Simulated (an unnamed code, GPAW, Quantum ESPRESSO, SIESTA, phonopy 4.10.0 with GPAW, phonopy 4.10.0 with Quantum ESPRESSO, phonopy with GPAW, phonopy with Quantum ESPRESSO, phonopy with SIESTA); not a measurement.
# CsPbCl3 (Pm-3m): frozen phonons in the unit cell

Aim: the zone-centre modes of CsPbCl3 (Pm-3m) from the forces on displaced atoms, in more than one program.

Calculated with Quantum ESPRESSO 7.5; DFT LDA, plane waves, GBRV ultrasoft pseudopotentials (first level).

Most raw output is cut from this account.

### Step 1. The structure

Symmetry: Pm-3m, No. 221, cubic system. Conventional cell: a = 5.605 Å, b = 5.605 Å, c = 5.605 Å, α = 90.00°, β = 90.00°, γ = 90.00°. Nearest to Cs lie 12 Cl at 3.96 Å. Nearest to Pb lie 6 Cl at 2.80 Å. Nearest to Cl lie 2 Pb at 2.80 Å and 4 Cs at 3.96 Å. Farther neighbours and most contacts between anions are not listed.

### Step 2. A first look

A cheap run with smearing and empty bands tells whether the crystal has a gap, which sets the smearing width and the k meshes later on.

This step: DFT LDA, scalar-relativistic, plane waves, PAW; PAW set soft_1 (unnamed code).

Input file input.yaml:

```yaml
crystal:
  lattice:
    - [5.605, 0.0, 0.0]
    - [0.0, 5.605, 0.0]
    - [0.0, 0.0, 5.605]
  atoms:
    - { symbol: Cs, position: [0.0, 0.0, 0.0] }
    - { symbol: Pb, position: [0.5, 0.5, 0.5] }
    - { symbol: Cl, position: [0.5, 0.5, 0.0] }
    - { symbol: Cl, position: [0.0, 0.5, 0.5] }
    - { symbol: Cl, position: [0.5, 0.0, 0.5] }
kpoints:
  mp_grid: { grid: [4, 4, 4] }
hamiltonian:
  xc: lda
  pseudopotentials: { kind: paw, paw: { folder: soft_1 }, xc_functional: pbe }
scf:
  occupations: { method: gaussian, width: 0.1 }
output:
  forces: true
  stress: true
  eigenvalues: true
```

Run with:

```bash
$ dft run input.yaml --threads 4 --pin off --max-ram 9216MiB --backend cpu --events-out ev --progress --plain --runs-dir out
```

Wall time 2 s (4 threads of Intel Xeon at 2.70GHz, shared host); peak memory 0.47 GiB.

Worked out from the results:

| Quantity | Value |
| --- | --- |
| pressure | -1.113 GPa |
| gap on the k-mesh | 1.742 eV |
| volume per atom | 35.22 Å³ |

A gap of 1.7 eV opens on this mesh, so the crystal is taken as an insulator; the start stands at -1.1 GPa.

### Step 3. Relaxing the cell, Quantum ESPRESSO LDA

A level has its own equilibrium cell, which is sought here; levels that aren't relaxed below take the first one's cell. Plane waves with GBRV ultrasoft potentials: the basis doesn't move with the atoms and converges with the cutoff.

This step: DFT LDA, plane waves, GBRV ultrasoft pseudopotentials (Quantum ESPRESSO 7.5).

Input file relax.py:

```python
import os
import numpy as np
from ase.io import read, write
from ase.calculators.espresso import Espresso, EspressoProfile
from ase.constraints import FixSymmetry
from ase.optimize import BFGS
from ase.filters import FrechetCellFilter

def calculator(label):
    return Espresso(profile=EspressoProfile(command='mpirun -n 4 pw.x -nk 4', pseudo_dir=os.path.abspath('pseudo')), directory=label,
                    pseudopotentials={'Cs': 'Cs.upf', 'Pb': 'Pb.upf', 'Cl': 'Cl.upf'}, kpts=(6, 6, 6),
                    input_data=dict(ecutwfc=54.0, ecutrho=324.0, occupations='smearing', smearing='gaussian', degauss=0.002, conv_thr=1e-10,
                                    mixing_beta=0.7, electron_maxstep=200, tprnfor=True, tstress=True, disk_io='none'))

atoms = read('POSCAR')
atoms.set_constraint(FixSymmetry(atoms, symprec=1e-3))
atoms.calc = calculator('relax')
opt = BFGS(FrechetCellFilter(atoms), trajectory='relax.traj')
if not opt.run(fmax=0.002, steps=80):
    raise RuntimeError('relaxation not converged')
print('cell', atoms.cell.cellpar().round(4), 'volume per atom', round(atoms.get_volume() / len(atoms), 4))
```

Input file POSCAR:

```
Cs Pb Cl
 1.0000000000000000
     5.6050000000000004    0.0000000000000000    0.0000000000000000
     0.0000000000000000    5.6050000000000004    0.0000000000000000
     0.0000000000000000    0.0000000000000000    5.6050000000000004
 Cs  Pb  Cl 
   1   1   3
Direct
  0.0000000000000000  0.0000000000000000  0.0000000000000000
  0.5000000000000000  0.5000000000000000  0.5000000000000000
  0.5000000000000000  0.5000000000000000  0.0000000000000000
  0.0000000000000000  0.5000000000000000  0.5000000000000000
  0.5000000000000000  0.0000000000000000  0.5000000000000000
```

Run with:

```bash
$ python relax.py
```

Relaxation path:

| step | energy less that of the first step (eV) | volume (Å³) |
| --- | --- | --- |
| 1 | 0.0000 | 176.09 |
| 2 | -0.0033 | 175.66 |
| 3 | -0.0338 | 167.26 |
| 4 | -0.0340 | 167.78 |

| conventional cell, symmetrised | before | after | change |
| --- | --- | --- | --- |
| a (Å) | 5.605 | 5.515 | -1.6 % |
| b (Å) | 5.605 | 5.515 | -1.6 % |
| c (Å) | 5.605 | 5.515 | -1.6 % |
| volume (Å³/atom) | 35.22 | 33.56 | -4.7 % |

The relaxed structure:

```cif
data_structure
_symmetry_space_group_name_H-M 'P 1'
_symmetry_Int_Tables_number 1
_cell_length_a 5.5155
_cell_length_b 5.5155
_cell_length_c 5.5155
_cell_angle_alpha 90.000
_cell_angle_beta 90.000
_cell_angle_gamma 90.000
_cell_volume 167.78
loop_
_atom_site_label
_atom_site_type_symbol
_atom_site_fract_x
_atom_site_fract_y
_atom_site_fract_z
_atom_site_occupancy
Cs1 Cs 0.00000 0.00000 0.00000 1
Pb2 Pb 0.50000 0.50000 0.50000 1
Cl3 Cl 0.50000 0.50000 0.00000 1
Cl4 Cl 0.00000 0.50000 0.50000 1
Cl5 Cl 0.50000 0.00000 0.50000 1
```

Numbers from this step:

```
volume per atom : 33.56 Å³
```

The cutoff is raised for this step, since the stress converges more slowly than the forces and a low one would shrink the cell.

### Step 4. Forces on displaced atoms, Quantum ESPRESSO LDA (own cell)

At the zone centre all cells move alike, so single atoms of the unit cell are moved, by 0.02 Å along the few directions that symmetry leaves unlike.

Input file forces.py:

```python
import os
import numpy as np
from ase.io import read, write
from ase.calculators.espresso import Espresso, EspressoProfile
from glob import glob

def calculator(label):
    return Espresso(profile=EspressoProfile(command='mpirun -n 4 pw.x -nk 4', pseudo_dir=os.path.abspath('pseudo')), directory=label,
                    pseudopotentials={'Cs': 'Cs.upf', 'Pb': 'Pb.upf', 'Cl': 'Cl.upf'}, kpts=(6, 6, 6),
                    input_data=dict(ecutwfc=40.0, ecutrho=240.0, occupations='smearing', smearing='gaussian', degauss=0.002, conv_thr=1e-10,
                                    mixing_beta=0.7, electron_maxstep=200, tprnfor=True, tstress=False, disk_io='none'))

forces = []
for name in sorted(glob('POSCAR-*')):
    atoms = read(name, format='vasp')
    atoms.calc = calculator(name.replace('POSCAR', 'disp'))
    forces.append(atoms.get_forces())
    print(name, 'energy', round(atoms.get_potential_energy(), 6), 'eV  largest force', round(float(abs(forces[-1]).max()), 5), 'eV/A', flush=True)
np.save('forces.npy', np.array(forces))
```

Input file POSCAR:

```
Cs Pb Cl
 1.0000000000000000
     5.5154796999999993    0.0000000000000000    0.0000000000000000
     0.0000000000000000    5.5154796999999993    0.0000000000000000
     0.0000000000000000    0.0000000000000000    5.5154796999999993
 Cs  Pb  Cl 
   1   1   3
Direct
  0.0000000000000000  0.0000000000000000  0.0000000000000000
  0.5000000000000000  0.5000000000000000  0.5000000000000000
  0.5000000000000000  0.5000000000000000  0.0000000000000000
  0.0000000000000000  0.5000000000000000  0.5000000000000000
  0.5000000000000000  0.0000000000000000  0.5000000000000000
```

Input file displace.py:

```python
import phonopy
from phonopy.interface.calculator import read_crystal_structure, write_supercells_with_displacements

cell, info = read_crystal_structure('POSCAR', interface_mode='vasp')
ph = phonopy.Phonopy(cell, supercell_matrix=[1, 1, 1], primitive_matrix='P')
ph.generate_displacements(distance=0.02)
write_supercells_with_displacements('vasp', ph.supercell, ph.supercells_with_displacements)
ph.save('phonopy_disp.yaml')
print(len(ph.supercells_with_displacements), 'displaced supercells of', len(ph.supercell), 'atoms')
```

Run with:

```bash
$ python displace.py
$ python forces.py
```

The largest force components lie between 0.0048 and 0.066 eV/Å; forces this small want a tight SCF. The forces are taken at 40 Ry, well under the cutoff of the relaxation, so they carry a larger basis error.

### Step 5. Force constants by phonopy, Quantum ESPRESSO LDA (own cell)

Forces over shifts give the constants, symmetry fills in the rest, and the drift of the forces is removed so that the acoustic modes vanish at Γ.

Input file phonons.py:

```python
import numpy as np
import phonopy

ph = phonopy.load('phonopy_disp.yaml', produce_fc=False, is_nac=False)
f = np.load('forces.npy')
ph.forces = f - f.mean(axis=1, keepdims=True)
ph.produce_force_constants()
ph.symmetrize_force_constants()
ph.run_qpoints([[0, 0, 0]])
print('THz', np.round(ph.qpoints.frequencies[0], 3))
ph.set_irreps([0, 0, 0], degeneracy_tolerance=0.05)
ph.show_irreps()
```

Run with:

```bash
$ python phonons.py
```

Worked out from the results:

| Item | Value |
| --- | --- |
| highest optical zone-centre mode (no LO-TO term) | 163.1 cm⁻¹ |
| lowest optical zone-centre mode | -29.21 cm⁻¹ |

No LO-TO term; unit eigenvectors of the mass-weighted matrix. Modes at Γ, with each element's share of the kinetic energy (negative means imaginary):

| mode | frequency (cm⁻¹) | symmetry | Cs % | Pb % | Cl % |
| --- | --- | --- | --- | --- | --- |
| 1 | -29.2 | T1u | 45 | 1 | 54 |
| 2 | -29.2 | T1u | 45 | 1 | 54 |
| 3 | -29.2 | T1u | 45 | 1 | 54 |
| 4 | -21.8 | T2u | 0 | 0 | 100 |
| 5 | -21.8 | T2u | 0 | 0 | 100 |
| 6 | -21.8 | T2u | 0 | 0 | 100 |
| 7 | 0.0 | T1u | 30 | 46 | 24 |
| 8 | 0.0 | T1u | 30 | 46 | 24 |
| 9 | 0.0 | T1u | 30 | 46 | 24 |
| 10 | 41.9 | T1u | 25 | 39 | 36 |
| 11 | 41.9 | T1u | 25 | 39 | 36 |
| 12 | 41.9 | T1u | 25 | 39 | 36 |
| 13 | 163.1 | T1u | 0 | 14 | 86 |
| 14 | 163.1 | T1u | 0 | 14 | 86 |
| 15 | 163.1 | T1u | 0 | 14 | 86 |

Displacements in mode 2 (-29.2 cm⁻¹), the largest set to 1:
```
Cs1  0.67  0.06  0.11
Pb2 -0.08 -0.01 -0.01
Cl3 -1.00 -0.10 -0.01
Cl4 -0.07 -0.10 -0.16
Cl5 -1.00 -0.01 -0.16
```

Displacements in mode 15 (163.1 cm⁻¹), the largest set to 1:
```
Cs1 -0.01  0.00  0.00
Pb2 -0.16  0.00  0.00
Cl3 -0.01  0.00  0.00
Cl4  1.00  0.00  0.00
Cl5 -0.01  0.00  0.00
```

The lowest optical mode at Γ is imaginary, 29i cm⁻¹.

### Step 6. Relaxing the cell, GPAW LDA

A level has its own equilibrium cell, which is sought here; levels that aren't relaxed below take the first one's cell. Plane waves don't move with the atoms and converge with the cutoff; the PAW setups add fixed atomic parts.

This step: DFT LDA, scalar-relativistic, plane waves, GPAW PAW setups (GPAW 26.7.0).

Input file relax.py:

```python
import os
import numpy as np
from ase.io import read, write
from gpaw import GPAW, PW, FermiDirac
from ase.constraints import FixSymmetry
from ase.optimize import BFGS
from ase.filters import FrechetCellFilter

def calculator(label):
    return GPAW(mode=PW(650), xc='LDA', kpts={'size': (6, 6, 6), 'gamma': True}, occupations=FermiDirac(0.01),
                convergence={'forces': 1e-4, 'density': 1e-7}, maxiter=200, txt=label + '.txt')

atoms = read('POSCAR')
atoms.set_constraint(FixSymmetry(atoms, symprec=1e-3))
atoms.calc = calculator('relax')
opt = BFGS(FrechetCellFilter(atoms), trajectory='relax.traj')
if not opt.run(fmax=0.002, steps=80):
    raise RuntimeError('relaxation not converged')
print('cell', atoms.cell.cellpar().round(4), 'volume per atom', round(atoms.get_volume() / len(atoms), 4))
```

POSCAR is that of step 4.

Run with:

```bash
$ mpirun -n 4 gpaw python relax.py
```

Little changed from the start: no atom moved by 0.005 Å and no cell edge by 0.1 %.

Worked out from the results:

```
volume per atom : 33.53 Å³
```

Its volume is 0.1 % below that of the first level. The cutoff is raised for this step, since the stress converges more slowly than the forces and a low one would shrink the cell.

### Step 7. Displaced cells, GPAW LDA (own cell)

Input file forces.py:

```python
import os
import numpy as np
from ase.io import read, write
from gpaw import GPAW, PW, FermiDirac
from glob import glob
from ase.parallel import parprint, world

def calculator(label):
    return GPAW(mode=PW(600), xc='LDA', kpts={'size': (6, 6, 6), 'gamma': True}, occupations=FermiDirac(0.01),
                convergence={'forces': 1e-4, 'density': 1e-7}, maxiter=200, txt=label + '.txt')

forces = []
for name in sorted(glob('POSCAR-*')):
    atoms = read(name, format='vasp')
    atoms.calc = calculator(name.replace('POSCAR', 'disp'))
    forces.append(atoms.get_forces())
    parprint(name, 'energy', round(atoms.get_potential_energy(), 6), 'eV  largest force', round(float(abs(forces[-1]).max()), 5), 'eV/A', flush=True)
if world.rank == 0:
    np.save('forces.npy', np.array(forces))
```

Input file POSCAR:

```
Cs Pb Cl
 1.0000000000000000
     5.5140776999999970    0.0000000000000000    0.0000000000000000
     0.0000000000000000    5.5140776999999970    0.0000000000000000
     0.0000000000000000    0.0000000000000000    5.5140776999999970
 Cs  Pb  Cl 
   1   1   3
Direct
  0.0000000000000000  0.0000000000000000  0.0000000000000000
  0.5000000000000000  0.5000000000000000  0.5000000000000000
  0.5000000000000000  0.5000000000000000  0.0000000000000000
  0.0000000000000000  0.5000000000000000  0.5000000000000000
  0.5000000000000000  0.0000000000000000  0.5000000000000000
```

displace.py is that of step 4.

Run with:

```bash
$ python displace.py
$ mpirun -n 4 gpaw python forces.py
```

Worked out from the results:

```
net force left over, by displaced cell : 0, 2.00e-5, 0 eV/Å
```

The largest force components lie between 0.0049 and 0.065 eV/Å; forces this small want a tight SCF.

### Step 8. From forces to phonons, GPAW LDA (own cell)

phonons.py is that of step 5.

Run with:

```bash
$ python phonons.py
```

Worked out from the results:

```yaml
highest_optical_zone_centre_mode_no_lo_to_term: 160.5 cm⁻¹
lowest_optical_zone_centre_mode: -26.97 cm⁻¹
```

No LO-TO term; unit eigenvectors of the mass-weighted matrix. The modes at Γ (shares of kinetic energy by element, %) (negative means imaginary):

| mode | frequency (cm⁻¹) | symmetry | Cs % | Pb % | Cl % |
| --- | --- | --- | --- | --- | --- |
| 1 | -27.0 | T1u | 46 | 1 | 53 |
| 2 | -27.0 | T1u | 46 | 1 | 53 |
| 3 | -27.0 | T1u | 46 | 1 | 53 |
| 4 | -19.7 | T2u | 0 | 0 | 100 |
| 5 | -19.7 | T2u | 0 | 0 | 100 |
| 6 | -19.7 | T2u | 0 | 0 | 100 |
| 7 | 0.0 | T1u | 30 | 46 | 24 |
| 8 | 0.0 | T1u | 30 | 46 | 24 |
| 9 | 0.0 | T1u | 30 | 46 | 24 |
| 10 | 42.3 | T1u | 24 | 39 | 37 |
| 11 | 42.3 | T1u | 24 | 39 | 37 |
| 12 | 42.3 | T1u | 24 | 39 | 37 |
| 13 | 160.5 | T1u | 0 | 14 | 86 |
| 14 | 160.5 | T1u | 0 | 14 | 86 |
| 15 | 160.5 | T1u | 0 | 14 | 86 |

The highest optical mode goes from 163.1 cm⁻¹ in the first level to 160.5 cm⁻¹, in a cell 0.1 % smaller.

### Step 9. The two compared: Quantum ESPRESSO LDA GBRV ultrasoft 40 (own cell) and GPAW LDA 600 (own cell)

Modes are matched by rank at each shared wavevector, so modes of unlike symmetry can be paired where their order differs.

Worked out from the results:

```
root-mean-square difference : 2.03 cm⁻¹
largest difference          : 2.61 cm⁻¹
```

Mode numbers are those of the first run; the acoustic modes at Γ are left out. Frequencies side by side, by row:

| q (reciprocal lattice) | mode | Quantum ESPRESSO LDA GBRV ultrasoft 40 (own cell) (cm⁻¹) | GPAW LDA 600 (own cell) (cm⁻¹) |
| --- | --- | --- | --- |
| 0 0 0 | 1 | -29.21 | -26.97 |
| 0 0 0 | 2 | -29.21 | -26.97 |
| 0 0 0 | 3 | -29.21 | -26.97 |
| 0 0 0 | 4 | -21.77 | -19.66 |
| 0 0 0 | 5 | -21.77 | -19.66 |
| 0 0 0 | 6 | -21.77 | -19.66 |
| 0 0 0 | 10 | 41.9 | 42.33 |
| 0 0 0 | 11 | 41.9 | 42.33 |
| 0 0 0 | 12 | 41.9 | 42.33 |
| 0 0 0 | 13 | 163.1 | 160.5 |
| 0 0 0 | 14 | 163.1 | 160.5 |
| 0 0 0 | 15 | 163.1 | 160.5 |

The largest difference on the solved modes is 2.6 cm⁻¹, 1.6 % of the first level's highest frequency.

### Step 10. The level's own cell, SIESTA LDA DZP

A level has its own equilibrium cell, which is sought here; levels that aren't relaxed below take the first one's cell. Strictly confined atomic orbitals (DZP) keep the basis small; forces then carry an error of the basis and a ripple from the real-space grid.

This step: DFT LDA, numerical atomic orbitals (DZP), PseudoDojo norm-conserving pseudopotentials converted to PSML (SIESTA 5.4.2).

Input file relax.py:

```python
import os
import numpy as np
from ase.io import read, write
from ase.units import Rydberg
from ase.calculators.siesta import Siesta
from ase.calculators.siesta.parameters import Species
from ase.constraints import FixSymmetry
from ase.optimize import BFGS
from ase.filters import FrechetCellFilter

def calculator(label):
    return Siesta(label='siesta', directory=label, command='mpirun -n 4 siesta < PREFIX.fdf > PREFIX.out', xc='PW92', basis_set='DZP',
                  energy_shift=0.005 * Rydberg, mesh_cutoff=800 * Rydberg, spin='non-polarized', pseudo_path=os.path.abspath('pseudo'), symlink_pseudos=True,
                  species=[Species(symbol=e, basis_set='DZP', pseudopotential=e + '.psml') for e in ['Cs', 'Pb', 'Cl']],
                  fdf_arguments={'kgrid.MonkhorstPack': ['6 0 0 0.0', '0 6 0 0.0', '0 0 6 0.0'], 'SCF.DM.Tolerance': 1e-6, 'MaxSCFIterations': 200, 'SCF.MustConverge': True,
                                 'ElectronicTemperature': '0.01 eV', 'SCF.Mixer.Weight': 0.2, 'SCF.Mixer.History': 8, 'Diag.ParallelOverK': True,
                                 'Grid.CellSampling': ['0.5 0.5 0.0', '0.5 0.0 0.5', '0.0 0.5 0.5']})

atoms = read('POSCAR')
atoms.set_constraint(FixSymmetry(atoms, symprec=1e-3))
atoms.calc = calculator('relax')
opt = BFGS(FrechetCellFilter(atoms), trajectory='relax.traj')
if not opt.run(fmax=0.002, steps=80):
    raise RuntimeError('relaxation not converged')
print('cell', atoms.cell.cellpar().round(4), 'volume per atom', round(atoms.get_volume() / len(atoms), 4))
```

Input file POSCAR:

```
Cs Pb Cl
 1.0000000000000000
     5.5154796999999993    0.0000000000000000    0.0000000000000000
     0.0000000000000000    5.5154796999999993    0.0000000000000000
     0.0000000000000000    0.0000000000000000    5.5154796999999993
 Cs  Pb  Cl 
   1   1   3
Direct
  0.0000000000000000  0.0000000000000000  0.0000000000000000
  0.5000000000000000  0.5000000000000000  0.5000000000000000
  0.5000000000000000  0.5000000000000000  0.0000000000000000
  0.0000000000000000  0.5000000000000000  0.5000000000000000
  0.5000000000000000  0.0000000000000000  0.5000000000000000
```

Run with:

```bash
$ python relax.py
```

Relaxation path:

| step | energy less that of the first step (eV) | volume (Å³) |
| --- | --- | --- |
| 1 | 0.0000 | 167.78 |
| 2 | -0.0002 | 167.89 |
| 3 | -0.0021 | 169.63 |
| 4 | -0.0021 | 169.69 |

| conventional cell, symmetrised | before | after | change |
| --- | --- | --- | --- |
| a (Å) | 5.515 | 5.536 | +0.4 % |
| b (Å) | 5.515 | 5.536 | +0.4 % |
| c (Å) | 5.515 | 5.536 | +0.4 % |
| volume (Å³/atom) | 33.56 | 33.94 | +1.1 % |

The relaxed structure:

```cif
data_structure
_symmetry_space_group_name_H-M 'P 1'
_symmetry_Int_Tables_number 1
_cell_length_a 5.5363
_cell_length_b 5.5363
_cell_length_c 5.5363
_cell_angle_alpha 90.000
_cell_angle_beta 90.000
_cell_angle_gamma 90.000
_cell_volume 169.69
loop_
_atom_site_label
_atom_site_type_symbol
_atom_site_fract_x
_atom_site_fract_y
_atom_site_fract_z
_atom_site_occupancy
Cs1 Cs 0.00000 0.00000 0.00000 1
Pb2 Pb 0.50000 0.50000 0.50000 1
Cl3 Cl 0.50000 0.50000 0.00000 1
Cl4 Cl 0.00000 0.50000 0.50000 1
Cl5 Cl 0.50000 0.00000 0.50000 1
```

Numbers from this step:

```
volume per atom : 33.94 Å³
```

Its volume is 1.1 % above that of the first level.

(Continued in part 2 of 2.)

[Host names and launcher messages were left out of these logs when they were recorded.]

[Logs are printed without paths, hosts, clocks, repeated set-up lines and the standing remarks that a program may print on its own settings, such as how far it seeks lower states.]

[Hosts, paths, dates, database ids (printed as entryN), source tags and the programs' standing remarks are cut or masked in the printed files.]
